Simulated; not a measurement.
# Bands, cutoff and cost in G0W0 for BiOBr (P4/nmm)

How do accuracy and time trade against each other in G0W0 on BiOBr (P4/nmm)?

Program: an electronic-structure code. Level of theory: G0W0 on PBE, plane waves, PAW. Results are calculated unless marked as measured.

Most raw output is cut from this account.

The database entry behind the starting cell differs from later determinations by our own check (0.1 to 0.3 % short, probably kX units), so it need not match the best structure at ambient conditions.

### 1. Starting point

Symmetry: P4/nmm, No. 129, tetragonal system. Conventional cell: a = 3.916 Å, b = 3.916 Å, c = 8.077 Å, α = 90.00°, β = 90.00°, γ = 90.00°. Nearest to Bi lie 4 O at 2.32 Å and 4 Br at 3.18 Å. Nearest to Br lie 4 Bi at 3.18 Å. Nearest to O lie 4 Bi at 2.32 Å. Farther neighbours and most contacts between anions are not listed.

The cell and positions come from the Crystallography Open Database and are kept as given unless a step says otherwise. Spin-orbit coupling is left out unless a step names it. The default PAW set here is soft_2. Its files were made with PBE.

### 2. 281 empty bands, screening to 100 eV

Now the one-shot GW correction: screening in the RPA, then the self-energy of the levels asked for.

input.yaml reads:

```yaml
crystal:
  lattice:
    - [3.916, 0.0, 0.0]
    - [0.0, 3.916, 0.0]
    - [0.0, 0.0, 8.077]
  atoms:
    - { symbol: Bi, position: [0.0, 0.5, 0.154] }
    - { symbol: Bi, position: [0.5, 0.0, 0.846] }
    - { symbol: Br, position: [0.0, 0.5, 0.653] }
    - { symbol: Br, position: [0.5, 0.0, 0.347] }
    - { symbol: O, position: [0.0, 0.0, 0.0] }
    - { symbol: O, position: [0.5, 0.5, 0.0] }
kpoints:
  mp_grid: { grid: [4, 4, 2] }
hamiltonian:
  xc: pbe
scf:
  occupations: { method: fixed }
gw:
  n_empty_bands: 281
  ecut_chi: 100.0
  qp_bands: [v2, c2]
  qp_kpoints: band_edges
  screening: { model: contour_deformation }
```

Command:

```sh
> dft run input.yaml --threads 3 --pin off --max-ram 64512MiB --backend cuda --events-out ev --progress --plain --runs-dir out --devices 1 --max-vram 24GiB  # rebuilt from the run's record
```

The job ended after 6.4 s (1 × NVIDIA H100 80GB HBM3 (shared by 3 runs) with 3 threads of AMD EPYC 7R13 (Zen 3), shared host; peak memory 1.4 GiB).

Numbers from this step:

* bands summed: 309
* RPA ε∞ on this mesh (eigenvalues): 5.252, 7.163, 7.163
* plane waves in the screening matrix: 281
* q-points in the mesh: 32
* G0W0 gap on the mesh: 3.083 eV
* k of the valence top: 0, -0.5, 0
* k of the conduction bottom: 0, 0, -0.5
* starting gap on the mesh: 2.290 eV
* Z at the valence top: 0.7608
* Z at the conduction bottom: 0.8095
* least direct G0W0 gap on the computed points: 3.382 eV

The gap on the mesh goes from 2.29 eV to 3.08 eV, a correction of +0.79 eV, though a band edge has moved to another state.

### 3. 795 empty bands, screening to 200 eV

Another rung: the empty bands reach about as high as the screening cutoff, so the two stay in balance.

Edit input.yaml of step 2 so:

```diff
@@ -19,4 +19,4 @@
 gw:
-  n_empty_bands: 281
-  ecut_chi: 100.0
+  n_empty_bands: 795
+  ecut_chi: 200.0
   qp_bands: [v2, c2]
```

Elapsed: 20 s, on 1 × NVIDIA H100 80GB HBM3 (shared by 3 runs) with 3 threads; peak memory 2.7 GiB.

This step gave:

| Item | Value |
| --- | --- |
| bands summed | 823 |
| RPA ε∞ on this mesh (eigenvalues) | 5.227, 7.094, 7.094 |
| plane waves in the screening matrix | 815 |
| q-points in the mesh | 32 |
| G0W0 gap on the mesh | 3.260 eV |
| k of the valence top | 0, -0.5, -0.5 |
| k of the conduction bottom | 0, 0, -0.5 |
| starting gap on the mesh | 2.290 eV |
| Z at the valence top | 0.7569 |
| Z at the conduction bottom | 0.8078 |
| least direct G0W0 gap on the computed points | 3.522 eV |

Against the run with 4×4×2 mesh, 281 empty bands, screening to 100 eV, the gap moves by +0.18 eV.

### 4. Changing the frequency model: 4×4×2 mesh, 795 empty bands, screening to 200 eV, plasmon pole

A plasmon pole stands in for the full frequency dependence of the screening; this run shows what that costs in accuracy.

Edit input.yaml of step 3 so:

```diff
@@ -23,2 +23,2 @@
   qp_kpoints: band_edges
-  screening: { model: contour_deformation }
+  screening: { model: godby_needs }
```

Elapsed: 30 s, on 1 × NVIDIA H100 80GB HBM3 (shared by 3 runs) with 3 threads; peak memory 3.2 GiB; 59 s of CPU time.

Numbers from this step:

```yaml
bands_summed: 823
plasmon_pole_fit_frequency: 24.97 eV
rpa_eps_infinity_on_this_mesh_eigenvalues: 5.227, 7.094, 7.094
plane_waves_in_the_screening_matrix: 815
g0w0_gap_on_the_mesh: 3.235 eV
k_of_the_valence_top: 0, -0.5, -0.5
k_of_the_conduction_bottom: 0, 0, -0.5
starting_gap_on_the_mesh: 2.290 eV
least_direct_g0w0_gap_on_the_computed_points: 3.569 eV
```

Against the run with 4×4×2 mesh, 795 empty bands, screening to 200 eV, the gap moves by −0.02 eV.

### 5. The runs together

Times are wall times on 1 × NVIDIA H100 80GB HBM3 (shared by 3 runs) with 3 threads of AMD EPYC 7R13 (Zen 3), shared host, good to a factor of about two.

| mesh | files | frequency | bands summed | cutoff (eV) | start (eV) | G0W0 (eV) | time | host memory (GiB) |
| --- | --- | --- | --- | --- | --- | --- | --- | --- |
| 4×4×2 | default PAW | contour deformation | 309 | 100 | 2.290 | 3.083 | 6.4 s | 1.4 |
| 4×4×2 | default PAW | contour deformation | 823 | 200 | 2.290 | 3.260 | 20 s | 2.7 |
| 4×4×2 | default PAW | plasmon pole | 823 | 200 | 2.290 | 3.235 | 30 s | 3.2 |

The parts of the quasiparticle energy at the two band edges (eV; QP = start + Σx + Σc − Vxc):

| run | edge | start | Σx | Σc | Vxc | Z | QP |
| --- | --- | --- | --- | --- | --- | --- | --- |
| 309 bands | valence top | 7.49 | -21.26 | 2.60 | -18.19 | 0.76 | 7.02 |
| 309 bands | conduction bottom | 9.81 | -9.65 | -3.43 | -13.38 | 0.81 | 10.10 |
| 823 bands | valence top | 7.52 | -21.15 | 2.29 | -18.00 | 0.76 | 6.66 |
| 823 bands | conduction bottom | 9.81 | -9.65 | -3.61 | -13.38 | 0.81 | 9.92 |

 Where G0W0 reorders the edges (309 bands), the two states listed lie further apart at the start than the starting gap.

### 6. Summary of results

```yaml
309_bands_100_ev: 3.083 eV
823_bands_200_ev: 3.260 eV
mesh_and_start: 4×4×2, PBE
```

What this shows: From 309 to 823 bands the gap moves by +0.18 eV while the time grows 3.2-fold. The states at the edges change along the series or lie close to crossing, so no limit is drawn from it. The plasmon-pole model gives −0.02 eV against contour deformation, 3 % of the correction (the least direct gap moves by +0.05 eV), and saved no time in this program. The 4×4×2 mesh misses a band edge: over a band path and its finer mesh (run apart) the PBE gap is 2.17 eV, so the G0W0 gap over the zone may lie about 0.12 eV below its value on the mesh. The 4×4×2 mesh is coarse for this cell (its supercell is 16 Å along the shortest edge). The RPA ε∞ on it, from the PBE start, is 5.23 and 7.09; such meshes misread the long-range screening, most where the gap is narrow. Where an edge is built on 6p states of lead, bismuth or thallium, scalar-relativistic gaps usually stand too wide, by a few tenths to over one eV. The many-body steps are scalar-relativistic: spin-orbit coupling is not in them.

[Paths, hosts, dates, memory and timing lines, banners, echoed tables and standing remarks are left out of the program output.]

[Logs are printed without paths, hosts, clocks, repeated set-up lines and the standing remarks that a program may print on its own settings, such as how far it seeks lower states.]

[Runs of the session that timed out or met a known fault of the program may be left out.]

[Cells called generated may have been cut or substituted from an entry of the Crystallography Open Database or the Materials Project.]

[Hosts, paths, dates, database ids (printed as entryN), source tags and the programs' standing remarks are cut or masked in the printed files.]
